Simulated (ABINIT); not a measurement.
# SbSI (Pna2_1): changed settings of a GW run in ABINIT, part 2 of 2

A base run on SbSI (Pna2_1), then changed inputs.

ABINIT 10.8.3; LDA and many-body steps on it, plane waves. Known limits of the many-body steps: not at the basis limit; no spin-orbit coupling; coarse k mesh.

So far. Step 3 (Base): The gap on the mesh goes from 1.98 eV to 2.91 eV, a correction of +0.94 eV. Step 4 (No symmetry in the self-energy): Against G0W0 in ABINIT (1×1×2 mesh, 228 bands, screening to 87.1 eV, Godby-Needs plasmon pole), the gap moves by +0.000 eV.

## 6. Scissors in G

Level of this step: G0W0 on LDA, plane waves, norm-conserving pseudopotentials (ABINIT).

Input file run.abi:

```
acell 3*1.0 Angstrom
rprim 
  9.150549000000 0.000000000000 0.000000000000
  0.000000000000 10.702902000000 0.000000000000
  0.000000000000 0.000000000000 4.143220000000
ntypat 3
znucl 51 16 53
natom 12
typat 1 1 1 1 2 2 2 2 3 3 3 3
xred 
  0.604376000000 0.377816000000 0.281016000000
  0.395624000000 0.622184000000 0.781016000000
  0.895624000000 0.877816000000 0.781016000000
  0.104376000000 0.122184000000 0.281016000000
  0.350023000000 0.459803000000 0.267326000000
  0.649977000000 0.540197000000 0.767326000000
  0.149977000000 0.959803000000 0.767326000000
  0.850023000000 0.040197000000 0.267326000000
  0.009848000000 0.682230000000 0.260958000000
  0.990152000000 0.317770000000 0.760958000000
  0.490152000000 0.182230000000 0.760958000000
  0.509848000000 0.817770000000 0.260958000000
pp_dirpath "pseudos"
pseudos "Sb.upf, S.upf, I.upf"
ecut 40
ngkpt 1 1 2
nshiftk 1
shiftk 0 0 0
kptopt 1
chksymbreak 0
istwfk *1
occopt 1
irdwfk 1
optdriver 4
nband 228
gwcalctyp 0
ecutsigx 40
symsigma 1
nkptgw 1
kptgw 
  0.0000000000 0.0000000000 0.0000000000
bdgw 
  91 94
ecuteps 3.2
irdscr 1
ppmodel 1
mbpt_sciss 1.0 eV
indata_prefix "in"
outdata_prefix "out"
tmpdata_prefix "tmp"
```

The run is started by

```
OMP_NUM_THREADS=1 mpirun -n 4 abinit run.abi > log
```

The log of the run:

```text
.Version 10.8.3 of ABINIT. v10.8.2 released Aug 2026.

 Symmetries : space group Pn a 2_1 (# 33); Bravais oP (primitive ortho.)
[... echo of the input left out ...]
== DATASET  1 ==================================================================
-   mpi_nproc: 4, omp_nthreads: 1 (-1 if OMP is not activated)

--- !DatasetInfo
iteration_state: {dtset: 1, }
dimensions: {natom: 12, nkpt: 2, mband: 228, nsppol: 1, nspinor: 1, nspden: 1, mpw: 33090, }
cutoff_energies: {ecut:  40.0, pawecutdg:  -1.0, }
electrons: {nelect:   1.84000000E+02, charge:   0.00000000E+00, occopt:   1.00000000E+00, tsmear:   1.00000000E-02, }

 SIGMA: Calculation of the GW corrections

 Based on a program developped by R.W. Godby, V. Olevano, G. Onida, and L. Reining.
 Incorporated in ABINIT by V. Olevano, G.-M. Rignanese, and M. Torrent.
.Using double precision arithmetic ; gwpc =  8

[... cell and pseudopotentials left out ...]
--------------------------------------------------------------------------------

 ==== K-mesh for the wavefunctions ====
 Number of points in the irreducible wedge :     2
[... list of points left out ...]
 Together with  4 symmetry operations and time-reversal symmetry
 yields     2 points in the full Brillouin Zone.

 ==== Q-mesh for screening function ====
 Number of points in the irreducible wedge :     2
[... list of points left out ...]
 Together with  4 symmetry operations and time-reversal symmetry
 yields     2 points in the full Brillouin Zone.

 vcoul_init : cutoff-mode = AUXILIARY_FUNCTION
 q-points for optical limit:   1
     1)      0.000010    0.000020    0.000030
 setmesh: FFT mesh size selected  =   108x  120x   48
          total number of points  =       622080

 Number of electrons calculated from density =  184.0000; Expected =  184.0000
[...]
number of q-points in IBZ                           2
 number of symmetry operations                       4
 number of k-points in BZ                            2
 number of q-points in BZ                            2
 number of frequencies for dSigma/dE                 9
 frequency step for dSigma/dE [eV]                0.25
 number of omega for Sigma on real axis              0
 max omega for Sigma on real axis  [eV]           0.00
 zcut for avoiding poles [eV]                     0.10
 scissor energy [eV]                              1.00

 EPSILON^-1 parameters (SCR file):
 dimension of the eps^-1 matrix on file            759
 dimension of the eps^-1 matrix used               759
 number of plane-waves for wavefunctions         33023
 number of bands                                   228
 number of q-points in IBZ                           2
 number of frequencies                               2
 number of real frequencies                          1
 number of imag frequencies                          1

 matrix elements of self-energy operator (all in [eV])

 Perturbative Calculation

--- !SelfEnergy_ee
iteration_state: {dtset: 1, }
kpoint     : [   0.000,    0.000,    0.000, ]
spin       : 1
KS_gap     :    1.977
QP_gap     :    3.115
Delta_QP_KS:    1.139
data: !SigmaeeData |
     Band     E0 <VxcDFT>   SigX SigC(E0)      Z dSigC/dE  Sig(E)    E-E0       E
       91   2.245 -12.661 -16.008   2.995   0.764  -0.309 -12.930  -0.269   1.977
       92   2.417 -12.911 -16.033   2.918   0.761  -0.314 -13.066  -0.155   2.262
       93   4.394 -11.950  -7.931  -3.040   0.778  -0.285 -10.967   0.984   5.378
       94   4.419 -12.246  -8.580  -2.809   0.783  -0.278 -11.358   0.888   5.307

== END DATASET(S) ==============================================================
================================================================================

 -outvars: echo values of variables after computation  --------
           etotal      0.0000000000E+00
            nband         228
             nkpt           2
          spgroup          33
 [... the other variables as echoed above ...]

 Calculation completed.
```

It took 21 s on 4 MPI ranks of Arm Neoverse V1, shared host; peak memory 2.6 GiB; 85 s of CPU time.

Numbers from this step:

- G0W0 gap on the points computed: 3.045 eV
- starting gap on the mesh: 1.977 eV
- k of the valence top: 0, 0, 0
- k of the conduction bottom: 0, 0, 0
- Z at the valence top: 0.761
- Z at the conduction bottom: 0.783
- least direct G0W0 gap on the computed points: 3.045 eV

## 7. Broadening of the poles

run.abi: that of step 6 with these lines changed.

```diff
@@ -46,3 +46,3 @@
 ppmodel 1
-mbpt_sciss 1.0 eV
+zcut 1.0 eV
 indata_prefix "in"
```

The log of the run:

```text
.Version 10.8.3 of ABINIT. v10.8.2 released Aug 2026.

 Symmetries : space group Pn a 2_1 (# 33); Bravais oP (primitive ortho.)
[... echo of the input left out ...]
== DATASET  1 ==================================================================
-   mpi_nproc: 4, omp_nthreads: 1 (-1 if OMP is not activated)

--- !DatasetInfo
iteration_state: {dtset: 1, }
dimensions: {natom: 12, nkpt: 2, mband: 228, nsppol: 1, nspinor: 1, nspden: 1, mpw: 33090, }
cutoff_energies: {ecut:  40.0, pawecutdg:  -1.0, }
[...]
92   2.417 -12.911 -16.033   2.857   0.759  -0.318 -13.112  -0.201   2.217
       93   4.394 -11.950  -7.931  -2.985   0.775  -0.290 -11.148   0.802   5.196
       94   4.419 -12.246  -8.580  -2.752   0.779  -0.283 -11.534   0.712   5.131

== END DATASET(S) ==============================================================
================================================================================

 -outvars: echo values of variables after computation  --------
           etotal      0.0000000000E+00
            nband         228
             nkpt           2
          spgroup          33
 [... the other variables as echoed above ...]

 Calculation completed.
```

Elapsed: 21 s, on 4 MPI ranks; peak memory 2.6 GiB.

This step gave:

```yaml
g0w0_gap_on_the_points_computed: 2.914 eV
starting_gap_on_the_mesh: 1.977 eV
k_of_the_valence_top: 0, 0, 0
k_of_the_conduction_bottom: 0, 0, 0
least_direct_g0w0_gap_on_the_computed_points: 2.914 eV
```

Against G0W0 in ABINIT (1×1×2 mesh, 228 bands, screening to 87.1 eV, Godby-Needs plasmon pole), the gap moves by +0.000 eV.

## 8. Another k mesh than the file's

run.abi: that of step 7 with these lines changed.

```diff
@@ -25,3 +25,3 @@
 ecut 40
-ngkpt 1 1 2
+ngkpt 2 2 3
 nshiftk 1
@@ -46,3 +46,2 @@
 ppmodel 1
-zcut 1.0 eV
 indata_prefix "in"
@@ -50 +49,2 @@
 tmpdata_prefix "tmp"
+gwmem 10
```

The log of the run:

```text
.Version 10.8.3 of ABINIT. v10.8.2 released Aug 2026.

 Symmetries : space group Pn a 2_1 (# 33); Bravais oP (primitive ortho.)
================================================================================
 Values of the parameters that define the memory need of the present run
     intxc =       0    ionmov =       0      iscf =       7    lmnmax =       6
     lnmax =       6     mgfft =     120  mpssoang =       3    mqgrid =    5759
     natom =      12  nloc_mem =       1    nspden =       1   nspinor =       1
    nsppol =       1      nsym =       4    n1xccc =    2501    ntypat =       3
    occopt =       1   xclevel =       1
-    mband =         228        mffmem =           1         mkmem =           2
       mpw =       33148          nfft =      576000          nkpt =           8
================================================================================
  Rough estimation (10% accuracy) of disk space for files :
================================================================================

--------------------------------------------------------------------------------
------------- Echo of variables that govern the present computation ------------
--------------------------------------------------------------------------------
 -outvars: echo values of preprocessed input variables --------
            acell      1.8897261259E+00  1.8897261259E+00  1.8897261259E+00 Bohr

             bdgw          91      94
      chksymbreak           0
             ecut      4.00000000E+01 Hartree
          ecuteps      3.20000000E+00 Hartree
         ecutsigx      4.00000000E+01 Hartree
          ecutwfn      4.00000000E+01 Hartree
-          fftalg         312
            gwmem          10
           irdscr           1
           irdwfk           1

[...]
- 51.00000  23.00000  180309                  znucl, zion, pspdat
12 -1012 2 -1 1416                            pspcod,pspxc,lmax,lloc,mmax
     nproj     2     2     2
  pspatm : epsatm=   28.31692806
         --- l  ekb(1:nproj) -->
[...]
pspatm: atomic psp has been read  and splines computed

- S Generated using ONCVPSP code by D. R. Hamann
- 16.00000   6.00000  180309                  znucl, zion, pspdat
12 -1012 2 -1 1132                            pspcod,pspxc,lmax,lloc,mmax
     nproj     2     2     2
  pspatm : epsatm=    8.64647033
         --- l  ekb(1:nproj) -->
[...]
pspatm: atomic psp has been read  and splines computed

- I Generated using ONCVPSP code by D. R. Hamann
- 53.00000  17.00000  201210                  znucl, zion, pspdat
12 -1012 2 -1 1182                            pspcod,pspxc,lmax,lloc,mmax
     nproj     2     2     2
  pspatm : epsatm=   39.11250345
         --- l  ekb(1:nproj) -->
[...]
1    6.872782    1.459467
             2   -6.416550   -2.253733
 pspatm: atomic psp has been read  and splines computed

   5.59918638E+04                                ecore*ucvol(ha*bohr**3)
--------------------------------------------------------------------------------

--- !ERROR
message: |
    Cannot continue, basic dimensions/parameters reported in the header do not agree with input file.
    Check consistency between the content of the WFK external file and the input file.

--- !ERROR
message: |
    Cannot continue, basic dimensions/parameters reported in the header do not agree with input file.
    Check consistency between the content of the WFK external file and the input file.

--- from the log ---
#8  0x45a8d62c6657 in __libc_start_main_impl
#9  0xad544215206f in ???
#10  0xffffffffffffffff in ???
#7  0x564417636573 in __libc_start_call_main
#8  0x564417636657 in __libc_start_main_impl
#9  0xb711aba8206f in ???
#10  0xffffffffffffffff in ???
    Cannot continue, basic dimensions/parameters reported in the header do not agree with input file.
    Check consistency between the content of the WFK external file and the input file.
```

Run time: 4.8 s. Hardware: 4 MPI ranks; peak memory 0.19 GiB.

The run stopped with an error after 4.8 s.

The program's words: #8  0x45a8d62c6657 in __libc_start_main_impl #7  0x564417636573 in __libc_start_call_main #8  0x564417636657 in __libc_start_main_impl Cannot continue, basic dimensions/parameters reported in the header do not agree with input file. Check consistency between the content of the WFK external file and the input file.

The fault put into this input: another k mesh than the file's.

## 9. More bands than the file holds

run.abi: that of step 8 with these lines changed.

```diff
@@ -25,3 +25,3 @@
 ecut 40
-ngkpt 2 2 3
+ngkpt 1 1 2
 nshiftk 1
@@ -34,3 +34,3 @@
 optdriver 4
-nband 228
+nband 684
 gwcalctyp 0
@@ -49,2 +49 @@
 tmpdata_prefix "tmp"
-gwmem 10
```

The log of the run:

```text
.Version 10.8.3 of ABINIT. v10.8.2 released Aug 2026.

 Symmetries : space group Pn a 2_1 (# 33); Bravais oP (primitive ortho.)
================================================================================
 Values of the parameters that define the memory need of the present run
     intxc =       0    ionmov =       0      iscf =       7    lmnmax =       6
     lnmax =       6     mgfft =     120  mpssoang =       3    mqgrid =    5759
     natom =      12  nloc_mem =       1    nspden =       1   nspinor =       1
    nsppol =       1      nsym =       4    n1xccc =    2501    ntypat =       3
    occopt =       1   xclevel =       1
-    mband =         684        mffmem =           1         mkmem =           1
       mpw =       33090          nfft =      576000          nkpt =           2
================================================================================
  Rough estimation (10% accuracy) of disk space for files :
================================================================================

--------------------------------------------------------------------------------
------------- Echo of variables that govern the present computation ------------
--------------------------------------------------------------------------------
 -outvars: echo values of preprocessed input variables --------
            acell      1.8897261259E+00  1.8897261259E+00  1.8897261259E+00 Bohr

             bdgw          91      94
      chksymbreak           0
             ecut      4.00000000E+01 Hartree
          ecuteps      3.20000000E+00 Hartree
         ecutsigx      4.00000000E+01 Hartree
          ecutwfn      4.00000000E+01 Hartree
-          fftalg         312
           irdscr           1
           irdwfk           1

              ixc       -1012
[...]
R(1)= 17.2920315  0.0000000  0.0000000  G(1)=  0.0578301  0.0000000  0.0000000
 R(2)=  0.0000000 20.2255535  0.0000000  G(2)=  0.0000000  0.0494424  0.0000000
 R(3)=  0.0000000  0.0000000  7.8295511  G(3)=  0.0000000  0.0000000  0.1277212
 Unit cell volume ucvol=  2.7383143E+03 bohr^3
 Angles (23,13,12)=  9.00000000E+01  9.00000000E+01  9.00000000E+01 degrees

--- Pseudopotential description ------------------------------------------------
- Sb Generated using ONCVPSP code by D. R. Hamann
- 51.00000  23.00000  180309                  znucl, zion, pspdat
12 -1012 2 -1 1416                            pspcod,pspxc,lmax,lloc,mmax
     nproj     2     2     2
  pspatm : epsatm=   28.31692806
         --- l  ekb(1:nproj) -->
[...]
pspatm: atomic psp has been read  and splines computed

- S Generated using ONCVPSP code by D. R. Hamann
- 16.00000   6.00000  180309                  znucl, zion, pspdat
12 -1012 2 -1 1132                            pspcod,pspxc,lmax,lloc,mmax
     nproj     2     2     2
  pspatm : epsatm=    8.64647033
         --- l  ekb(1:nproj) -->
[...]
pspatm: atomic psp has been read  and splines computed

- I Generated using ONCVPSP code by D. R. Hamann
- 53.00000  17.00000  201210                  znucl, zion, pspdat
12 -1012 2 -1 1182                            pspcod,pspxc,lmax,lloc,mmax
     nproj     2     2     2
  pspatm : epsatm=   39.11250345
         --- l  ekb(1:nproj) -->
[...]
1    6.872782    1.459467
             2   -6.416550   -2.253733
 pspatm: atomic psp has been read  and splines computed

   5.59918638E+04                                ecore*ucvol(ha*bohr**3)
--------------------------------------------------------------------------------

--- !ERROR
message: |
    Number of bands stored WFK file is less than required.
    WFK mband: 250, self-energy nband: 684

--- !ERROR
message: |
    Number of bands stored WFK file is less than required.
    WFK mband: 250, self-energy nband: 684

--- from the log ---
Number of bands stored WFK file is less than required.
    WFK mband: 250, self-energy nband: 684
```

The job ended after 5 s (4 MPI ranks; peak memory 0.19 GiB).

The run stopped with an error after 5 s.

The program's words: Number of bands stored WFK file is less than required. WFK mband: 250, self-energy nband: 684

The fault put into this input: more bands than the file holds.

## 10. The runs together

Times are wall times on 4 MPI ranks of Arm Neoverse V1, shared host. The host was busy with other work, so they are no guide to cost. A run's time includes the screening step that it read.

| run | mesh | bands | screening cutoff (eV) | DFT gap (eV) | gap on the mesh (eV) | direct (eV) | ε∞ used | time |
| --- | --- | --- | --- | --- | --- | --- | --- | --- |
| base | 1×1×2 | 228 | 87.1 | 1.977 | 2.914 | 2.914 | 10.13 | 7.1 min |
| no symmetry in the self-energy | 1×1×2 | 228 | 87.1 | 1.977 | 2.914 | 2.914 | 10.13 | 7.1 min |
| exchange cutoff | 1×1×2 | 228 | 87.1 | 1.977 | 3.149 | 3.149 | 10.13 | 7.1 min |
| scissors in G | 1×1×2 | 228 | 87.1 | 1.977 | 3.045 | 3.045 | 10.13 | 7.1 min |
| broadening of the poles | 1×1×2 | 228 | 87.1 | 1.977 | 2.914 | 2.914 | 10.13 | 7.1 min |

## 11. What came out

```
base                           : 2.914 eV
no symmetry in the self-energy : 2.914 eV
exchange cutoff                : 3.149 eV
scissors in G                  : 3.045 eV
broadening of the poles        : 2.914 eV
known limits                   : not at the basis limit; no spin-orbit coupling; coarse k mesh
```

In words: No symmetry in the self-energy: no change against base (keys changed: symsigma). Exchange cutoff: +0.235 eV against base (keys changed: ecutsigx). Scissors in G: +0.131 eV against base (keys changed: mbpt_sciss). Broadening of the poles: no change against base (keys changed: zcut). Bands and cutoff are finite, so the gap is not at the basis limit. The miss can reach some tenths of an eV and take either sign; the mesh is an error of its own. In the G0W0 runs levels were corrected at 1 k point alone, so a gap called «on the mesh» is the least over those, and an edge elsewhere would be missed. The 1×1×2 mesh is coarse for this cell, which bears on the long-range parts of exchange and screening. The many-body steps are scalar-relativistic: spin-orbit coupling is not in them.

[Paths, hosts, dates, memory and timing lines, banners, echoed tables and standing remarks are left out of the program output.]

[Logs are printed without paths, hosts, clocks, repeated set-up lines and the standing remarks that a program may print on its own settings, such as how far it seeks lower states.]

[Runs of the session that timed out or met a known fault of the program may be left out.]

[Hosts, paths, dates, database ids (printed as entryN), source tags and the programs' standing remarks are cut or masked in the printed files.]

[G0W0 gaps are taken among the corrected bands and points alone; a level outside them can change the order at an edge.]

[Where the unnamed code stands beside ABINIT at settings called matched, ABINIT's density can come from a denser mesh and the files from another edition; pairs whose starting gaps differed by over 0.03 eV were left out, so agreement reads better than it is.]
